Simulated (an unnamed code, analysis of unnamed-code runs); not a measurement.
# Migration in BaLiF3 (Pm-3m): H turning about F, charge +1, part 2 of 2

Wanted: path and barrier of a jump of H in BaLiF3 (Pm-3m) at charge +1. The case: H turning about F, in a cell of 80 host atoms with 1 H put in.

unnamed code; plane-wave PAW DFT, PBEsol; nudged elastic band between two relaxed defect structures at fixed charge in a uniform background.

So far. Step 2 (Relaxation of the start point, charge +1): Among the atoms that came to bonding distance: F8–H81 1.14 Å (from 1.83). Step 3 (Relaxation of the end point, charge +1): Among the atoms that came to bonding distance: F40–H81 1.14 Å (from 1.83).

## Step 4: Nudged elastic band, charge +1

3 movable images are laid between the ends on a pair-potential path, which keeps atoms from colliding in the first guess. Each image feels the true force across the path and a spring force along it. The highest image is set to climb to the top of the path.

This step: plane-wave PAW DFT, PBEsol; nudged elastic band between two relaxed defect structures at fixed charge in a uniform background.

Input file qp1_c80k1s.neb/input.yaml:

```yaml
crystal:
  lattice:
    - [0.0, 7.91722014, 7.91722014]
    - [7.91722014, 0.0, 7.91722014]
    - [7.91722014, 7.91722014, 0.0]
  atoms:
    - { symbol: Ba, position: [-0.0009498, -0.00219071, 0.00168262] }
    - { symbol: Ba, position: [0.25151248, 0.2498311, 0.25275374] }
    - { symbol: Li, position: [0.12379165, 0.11770798, 0.12574601] }
    - { symbol: Li, position: [0.37620961, 0.37571793, 0.37350162] }
    - { symbol: F, position: [0.00812151, 0.2516319, 0.24134891] }
    - { symbol: F, position: [0.25057314, -0.00099248, -0.0007594] }
    - { symbol: F, position: [-0.00040346, 0.00039463, 0.2500111] }
    - { symbol: F, position: [0.27342926, 0.24532196, -0.02422288] }
    - { symbol: F, position: [0.00574834, 0.25004854, -0.0039129] }
    - { symbol: F, position: [0.25338657, 0.00266166, 0.24382327] }
    - { symbol: Ba, position: [-0.00019921, -7.066e-05, 0.498966] }
    - { symbol: Ba, position: [0.23856452, 0.24901388, 0.73768823] }
    - { symbol: Li, position: [0.12232077, 0.12406273, 0.62146268] }
    - { symbol: Li, position: [0.37516876, 0.40744017, 0.87437909] }
    - { symbol: F, position: [-0.00284416, 0.25056602, 0.74724677] }
    - { symbol: F, position: [0.24909183, 0.00074057, 0.4980221] }
    - { symbol: F, position: [-0.00117603, 0.00079869, 0.74830691] }
    - { symbol: F, position: [0.24814929, 0.25051177, 0.49626892] }
    - { symbol: F, position: [-0.00108632, 0.24903047, 0.4980514] }
    - { symbol: F, position: [0.24816716, 0.00124971, 0.74731057] }
    - { symbol: Ba, position: [-0.00330631, 0.5045422, -0.00185228] }
    - { symbol: Ba, position: [0.24785598, 0.74903439, 0.2504693] }
    - { symbol: Li, position: [0.12522323, 0.62600922, 0.12430254] }
    - { symbol: Li, position: [0.3741583, 0.8759018, 0.37517001] }
    - { symbol: F, position: [0.00022873, 0.75074631, 0.24926028] }
    - { symbol: F, position: [0.246104, 0.50181308, 0.00354704] }
    - { symbol: F, position: [-0.00046763, 0.50126136, 0.25000477] }
    - { symbol: F, position: [0.25054534, 0.75048708, -0.00110907] }
    - { symbol: F, position: [-2.052e-05, 0.75159035, -0.00130703] }
    - { symbol: F, position: [0.25083913, 0.5008336, 0.24958611] }
    - { symbol: Ba, position: [-0.00255225, 0.5036137, 0.49660056] }
    - { symbol: Ba, position: [0.24813977, 0.7563617, 0.74727172] }
    - { symbol: Li, position: [0.12557901, 0.62522242, 0.62471624] }
    - { symbol: Li, position: [0.37522755, 0.87578863, 0.8743757] }
    - { symbol: F, position: [-0.0012576, 0.75188946, 0.7482351] }
    - { symbol: F, position: [0.24974632, 0.49953685, 0.5001524] }
    - { symbol: F, position: [0.00096345, 0.49959276, 0.7489576] }
    - { symbol: F, position: [0.24914005, 0.75185083, 0.49779161] }
    - { symbol: F, position: [-0.00015773, 0.75001899, 0.49900685] }
    - { symbol: F, position: [0.25275836, 0.50185627, 0.75183237] }
    - { symbol: Ba, position: [0.51170084, -0.02401991, 0.01084327] }
    - { symbol: Ba, position: [0.75058044, 0.2491418, 0.24973345] }
    - { symbol: Li, position: [0.62486511, 0.12581497, 0.12399989] }
    - { symbol: Li, position: [0.87519165, 0.37531152, 0.37433265] }
    - { symbol: F, position: [0.50115339, 0.24932267, 0.25076359] }
    - { symbol: F, position: [0.74946906, -0.00037637, 9.51e-06] }
    - { symbol: F, position: [0.50080851, -0.00031357, 0.24867412] }
    - { symbol: F, position: [0.75169787, 0.24925558, 0.00024175] }
    - { symbol: F, position: [0.49770308, 0.25652753, -0.00321206] }
    - { symbol: F, position: [0.75053798, -0.00051635, 0.24969011] }
    - { symbol: Ba, position: [0.50253603, -0.0021728, 0.49818881] }
    - { symbol: Ba, position: [0.75363027, 0.2498411, 0.75064769] }
    - { symbol: Li, position: [0.62660056, 0.11774928, 0.6229338] }
    - { symbol: Li, position: [0.87436657, 0.37572187, 0.87535588] }
    - { symbol: F, position: [0.4771592, 0.24554358, 0.77205413] }
    - { symbol: F, position: [0.75073597, 0.00029151, 0.49886023] }
    - { symbol: F, position: [0.49991382, -0.00079815, 0.74990873] }
    - { symbol: F, position: [0.74235771, 0.25153515, 0.50709376] }
    - { symbol: F, position: [0.49696511, 0.25004203, 0.50483569] }
    - { symbol: F, position: [0.7447486, 0.00262689, 0.75248929] }
    - { symbol: Ba, position: [0.50229563, 0.50221082, 0.00143824] }
    - { symbol: Ba, position: [0.75292176, 0.74814303, 0.25206456] }
    - { symbol: Li, position: [0.62800866, 0.61840349, 0.12714757] }
    - { symbol: Li, position: [0.87519908, 0.87563787, 0.37435724] }
    - { symbol: F, position: [0.50205838, 0.74554761, 0.25231521] }
    - { symbol: F, position: [0.75153711, 0.49819726, 0.000533] }
    - { symbol: F, position: [0.50133331, 0.49825575, 0.25074135] }
    - { symbol: F, position: [0.75319896, 0.74551661, 0.00114222] }
    - { symbol: F, position: [0.50223791, 0.74693578, 0.00139209] }
    - { symbol: F, position: [0.75144277, 0.49660211, 0.25057331] }
    - { symbol: Ba, position: [0.49901079, 0.50455475, 0.4958246] }
    - { symbol: Ba, position: [0.75132472, 0.74905066, 0.74699962] }
    - { symbol: Li, position: [0.62513165, 0.62602411, 0.6243951] }
    - { symbol: Li, position: [0.87603003, 0.87589523, 0.87330595] }
    - { symbol: F, position: [0.49988224, 0.75065792, 0.7495667] }
    - { symbol: F, position: [0.75071927, 0.50116302, 0.4988096] }
    - { symbol: F, position: [0.50420779, 0.50202642, 0.74546149] }
    - { symbol: F, position: [0.75020009, 0.75065823, 0.49927871] }
    - { symbol: F, position: [0.4995281, 0.75159365, 0.49914234] }
    - { symbol: F, position: [0.75044225, 0.50083611, 0.74998749] }
    - { symbol: H, position: [0.37531257, 0.24420499, 0.87386072] }
total_charge: 1
basis:
  ecutwfc: 420
  xc_grid: 2
hamiltonian:
  xc: pbesol
kpoints:
  mp_grid: { grid: [1, 1, 1], shift: [0.25, 0.25, 0.25] }
scf:
  occupations: { method: fixed }
  max_iter: 100
output:
  forces: true
neb:
  images: 3
  f_tol: 0.04
  climbing: true
  initial_path: idpp
  max_iterations: 45
  order_check: false
  final_atoms:
    - { symbol: Ba, position: [-0.00279804, -0.00321644, 0.00364567] }
    - { symbol: Ba, position: [0.24789375, 0.24741502, 0.25639315] }
[... 5 atom lines left out ...]
    - { symbol: F, position: [0.25263209, 0.25201865, 0.00181218] }
[... 3 atom lines left out ...]
    - { symbol: Ba, position: [0.23836862, 0.23790103, 0.74891564] }
[... 1 atom line left out ...]
    - { symbol: Li, position: [0.37492015, 0.37457062, 0.90759376] }
[... 25 atom lines left out ...]
    - { symbol: F, position: [0.27355337, 0.47554285, 0.74511964] }
    - { symbol: Ba, position: [0.49879715, -0.00402987, 0.00455486] }
[... 7 atom lines left out ...]
    - { symbol: F, position: [0.50384329, 0.24579708, 0.00227389] }
[... 3 atom lines left out ...]
    - { symbol: Li, position: [0.6263731, 0.12308515, 0.61780939] }
[... 1 atom line left out ...]
    - { symbol: F, position: [0.47730165, 0.27177849, 0.74576954] }
[... 3 atom lines left out ...]
    - { symbol: F, position: [0.4995179, 0.25016655, 0.49937714] }
[... 11 atom lines left out ...]
    - { symbol: Ba, position: [0.51143005, 0.51096586, 0.47606486] }
[... 5 atom lines left out ...]
    - { symbol: F, position: [0.49742178, 0.49689811, 0.75655699] }
[... 3 atom lines left out ...]
    - { symbol: H, position: [0.37550384, 0.37353118, 0.74429619] }
```

Launch:

```console
$ dft run input.yaml --threads 32 --pin off --max-ram 84787MiB --backend cuda --events-out ev --progress --plain --runs-dir out --max-vram 78GiB
```

Numbers of over 12 decimals in the logs are rounded to 6 here.

Log:

```text
[...]
Warning: neb: disabling space-group detection — the band's intermediate images generally break the endpoint symmetry, so the full k-mesh is solved, and no spatial operation symmetrises the density, except that a semilocal band can use its path's symmetry [...]
[...]
parallel-image band execution: 3 concurrent image workers
NEB image 0
[...]
Crystal: 81 atoms, lattice volume = 992.540 Å³
Basis set: ecut = 420 eV, 19579 PW (Γ), exchange–correlation on 150×150×150 points (8 copies of the dense FFT grid, shifted against one another)
Bands: 353, of which v1, the nominal top of the filled ones, is band 272 counted from 1 (271 counted from 0)
Symmetry: 1 space group operations
k-points: 1
[...]
SCF iter   1: F=—  HF=-135641.753786 eV  |F-HF|=—  |Δ(HF+E_count)|=         —  Δρ=9.51e-3  dr2=5.70e-1  ethr=1.77e-3  ⟨swp⟩=5.0  Hψ=1216  notcnv=0  defer=79
[...]
SCF iter   2: F=—  HF=-135641.584705 eV  |F-HF|=—  |Δ(HF+E_count)|=   1.69e-1  Δρ=1.96e-3  dr2=1.84e-2  ethr=1.05e-4  ⟨swp⟩=2.0  Hψ=597  notcnv=0  defer=79
[...]
SCF iter   8: F=-135641.581070 eV  HF=-135641.581070 eV  |F-HF|=1.71e-8  |Δ(HF+E_count)|=   4.29e-7  Δρ=2.31e-6  dr2=3.30e-8  ethr=1.84e-11  ⟨swp⟩=4.0  Hψ=1440  notcnv=0
SCF 1 converged in 8 iterations: F = -135641.581070 eV  dr2 = 3.30e-8
[...]
NSCF: frozen V_eff on 1 k-points
NEB image 4
[...]
SCF 2 converged in 8 iterations: F = -135641.581036 eV  dr2 = 3.17e-8
[...]
NEB end point (image 0): max|allowed force component| = 2.975e-3 eV/Å (the criterion of neb.relax_end_points is 1.000e-2)
NEB end point (image 4): max|allowed force component| = 4.623e-3 eV/Å (the criterion of neb.relax_end_points is 1.000e-2)
NEB image 1
[...]
SCF 3 converged in 8 iterations: F = -135641.043165 eV  dr2 = 4.90e-8
NEB image 2
[...]
SCF 4 converged in 8 iterations: F = -135640.641748 eV  dr2 = 8.11e-8
[...]
SCF 5 converged in 8 iterations: F = -135641.042489 eV  dr2 = 4.91e-8
[...]
SCF 6 converged in 9 iterations: F = -135641.170999 eV  dr2 = 1.13e-8
[...]
SCF 7 converged in 8 iterations: F = -135640.902796 eV  dr2 = 7.08e-8
[...]
SCF 8 converged in 9 iterations: F = -135641.168679 eV  dr2 = 1.13e-8
[...]
SCF 9 converged in 9 iterations: F = -135641.366470 eV  dr2 = 6.35e-9
[...]
SCF 10 converged in 8 iterations: F = -135641.105496 eV  dr2 = 8.63e-8
[...]
SCF 11 converged in 9 iterations: F = -135641.364556 eV  dr2 = 6.32e-9
[...]
SCF 12 converged in 8 iterations: F = -135641.399684 eV  dr2 = 7.88e-9
[...]
SCF 13 converged in 7 iterations: F = -135641.129082 eV  dr2 = 4.33e-8
[...]
SCF 14 converged in 7 iterations: F = -135641.398218 eV  dr2 = 9.84e-8
[...]
SCF 15 converged in 7 iterations: F = -135641.423978 eV  dr2 = 2.55e-8
[...]
SCF 16 converged in 7 iterations: F = -135641.135498 eV  dr2 = 5.92e-9
[...]
SCF 17 converged in 7 iterations: F = -135641.422105 eV  dr2 = 2.46e-8
[...]
SCF 18 converged in 7 iterations: F = -135641.433067 eV  dr2 = 8.95e-9
[...]
SCF 19 converged in 7 iterations: F = -135641.138500 eV  dr2 = 9.76e-9
[...]
SCF 20 converged in 7 iterations: F = -135641.431161 eV  dr2 = 8.65e-9
[...]
SCF 21 converged in 6 iterations: F = -135641.439015 eV  dr2 = 8.48e-8
[...]
SCF 22 converged in 6 iterations: F = -135641.139602 eV  dr2 = 2.80e-8
[...]
SCF 23 converged in 6 iterations: F = -135641.436902 eV  dr2 = 8.74e-8
[...]
SCF 24 converged in 6 iterations: F = -135641.442541 eV  dr2 = 3.11e-8
[...]
SCF 25 converged in 6 iterations: F = -135641.140243 eV  dr2 = 1.65e-8
[...]
SCF 26 converged in 6 iterations: F = -135641.440171 eV  dr2 = 2.63e-8
[...]
SCF converged after 6 iterations
[...]
- { symbol: F, position: [-0.000672, 0.750627, 0.250607] }
    - { symbol: F, position: [0.242762, 0.505970, 0.005807] }
    - { symbol: F, position: [-0.001419, 0.500662, 0.251727] }
    - { symbol: F, position: [0.249995, 0.750820, 0.000640] }
    - { symbol: F, position: [-0.001460, 0.751825, 0.000629] }
    - { symbol: F, position: [0.250035, 0.500680, 0.250705] }
    - { symbol: Ba, position: [-0.002642, 0.503809, 0.496666] }
    - { symbol: Ba, position: [0.249439, 0.753891, 0.749142] }
    - { symbol: Li, position: [0.126217, 0.622086, 0.623113] }
    - { symbol: Li, position: [0.375122, 0.875172, 0.875063] }
    - { symbol: F, position: [0.004836, 0.744499, 0.751134] }
    - { symbol: F, position: [0.248728, 0.498801, 0.499989] }
    - { symbol: F, position: [0.001971, 0.497907, 0.749804] }
    - { symbol: F, position: [0.250971, 0.746819, 0.501623] }
    - { symbol: F, position: [-0.000243, 0.749977, 0.500290] }
    - { symbol: F, position: [0.269413, 0.476189, 0.751617] }
    - { symbol: Ba, position: [0.502168, -0.010247, 0.006931] }
    - { symbol: Ba, position: [0.750956, 0.249010, 0.249203] }
    - { symbol: Li, position: [0.624480, 0.126176, 0.124859] }
    - { symbol: Li, position: [0.874581, 0.374992, 0.374953] }
    - { symbol: F, position: [0.500346, 0.250230, 0.250775] }
    - { symbol: F, position: [0.748809, 0.000931, -0.000120] }
    - { symbol: F, position: [0.499324, 0.000492, 0.250125] }
    - { symbol: F, position: [0.750793, 0.250322, 0.000752] }
    - { symbol: F, position: [0.500387, 0.253432, -0.000476] }
    - { symbol: F, position: [0.749949, -0.000263, 0.250001] }
    - { symbol: Ba, position: [0.502213, -0.002210, 0.497718] }
    - { symbol: Ba, position: [0.755759, 0.250211, 0.750142] }
    - { symbol: Li, position: [0.629313, 0.117299, 0.617229] }
    - { symbol: Li, position: [0.873212, 0.376234, 0.876164] }
    - { symbol: F, position: [0.487689, 0.253807, 0.753811] }
    - { symbol: F, position: [0.751105, -0.001135, 0.498737] }
    - { symbol: F, position: [0.497586, 0.003029, 0.749449] }
    - { symbol: F, position: [0.743821, 0.251077, 0.504432] }
    - { symbol: F, position: [0.497539, 0.249545, 0.503012] }
    - { symbol: F, position: [0.743849, 0.004474, 0.750982] }
    - { symbol: Ba, position: [0.502630, 0.503468, 0.003399] }
    - { symbol: Ba, position: [0.751384, 0.749947, 0.249882] }
    - { symbol: Li, position: [0.627667, 0.624082, 0.124021] }
    - { symbol: Li, position: [0.874749, 0.875055, 0.374985] }
    - { symbol: F, position: [0.500849, 0.749832, 0.249785] }
    - { symbol: F, position: [0.751054, 0.500039, -5.4740155400745394e-5] }
    - { symbol: F, position: [0.501094, 0.500335, 0.250024] }
    - { symbol: F, position: [0.751522, 0.748984, -0.000902] }
    - { symbol: F, position: [0.501076, 0.750096, 0.000288] }
    - { symbol: F, position: [0.751538, 0.499156, 0.248903] }
    - { symbol: Ba, position: [0.502166, 0.506988, 0.489702] }
    - { symbol: Ba, position: [0.750951, 0.749275, 0.748941] }
    - { symbol: Li, position: [0.624478, 0.624927, 0.626104] }
    - { symbol: Li, position: [0.874579, 0.875023, 0.874923] }
    - { symbol: F, position: [0.500325, 0.750792, 0.750210] }
    - { symbol: F, position: [0.748829, 0.499988, 0.500818] }
    - { symbol: F, position: [0.500411, 0.499566, 0.753304] }
    - { symbol: F, position: [0.749924, 0.750093, 0.499698] }
    - { symbol: F, position: [0.499317, 0.750212, 0.500429] }
    - { symbol: F, position: [0.750796, 0.500801, 0.750246] }
    - { symbol: H, position: [0.382173, 0.303437, 0.803412] }
```

Run time: 11 s. Hardware: 1 × NVIDIA GB200 with 32 threads of Arm Neoverse V2, shared host; peak memory 2.1 GiB; 40 s of CPU time.

Images along the path:

```csv
image,path (Å),energy (eV),"H81: x, y, z (Å)"
0,0.000,0.0000,"8.852, 9.890, 4.905"
1,0.478,0.1385,"8.773, 9.673, 5.151"
2,0.955,0.4408,"8.763, 9.387, 5.428"
3,1.430,0.1409,"8.774, 9.111, 5.712"
4,1.904,0.0000,"8.850, 8.866, 5.930"
```

Read from the output:

| Quantity | Value |
| --- | --- |
| free energy | -135641.1402 eV |
| barrier forward | 0.4408 eV |
| barrier backward | 0.4408 eV |
| end less start | 3.37e-5 eV |
| hop length | 1.449 Å |

Track of the atom that was set to move:

```csv
image,x (Å),y (Å),z (Å),nearest neighbour,distance (Å)
0,8.852,9.89,4.905,F,1.14
1,8.773,9.673,5.151,F,1.067
2,8.763,9.387,5.428,F,1.004
3,8.774,9.111,5.712,F,1.066
4,8.85,8.866,5.93,F,1.14
```

The band met its tolerance of 0.04 eV/Å after 8 iterations, with image 2 on top (the start counts as 0). H81, which moves farthest between the ends, has 2 F at 1.14 Å nearest at the start and 1 F at 1.00 Å at the top.

## Step 5: What came out

| Property | Result |
| --- | --- |
| barrier forward | 0.44 eV |
| barrier backward | 0.44 eV |
| end less start | 0.00 eV |
| hop length | 1.45 Å |
| band iterations, as the log counts them | 8 |

In words: The top of the band lies 0.44 eV above the start and 0.44 eV above the end, which are alike in energy and neighbours. For hydrogen, zero-point energy and tunnelling change the rate much, so no rate follows from this barrier alone. At the top H81 stands 1.00 Å from its nearest F, 0.14 Å closer than at the start. The order of the top as a saddle was not checked for all atoms, so a bent path could be lower. No image-charge correction is applied; it largely cancels along a path if the charge stays localised alike. Limits: one k-point off the zone centre stands for the whole zone; spin–orbit coupling, which can matter with heavy atoms, is left out.

[Logs are printed without paths, hosts, clocks, repeated set-up lines and the standing remarks that a program may print on its own settings, such as how far it seeks lower states.]

[Hosts, paths, dates, database ids (printed as entryN), source tags and the programs' standing remarks are cut or masked in the printed files.]
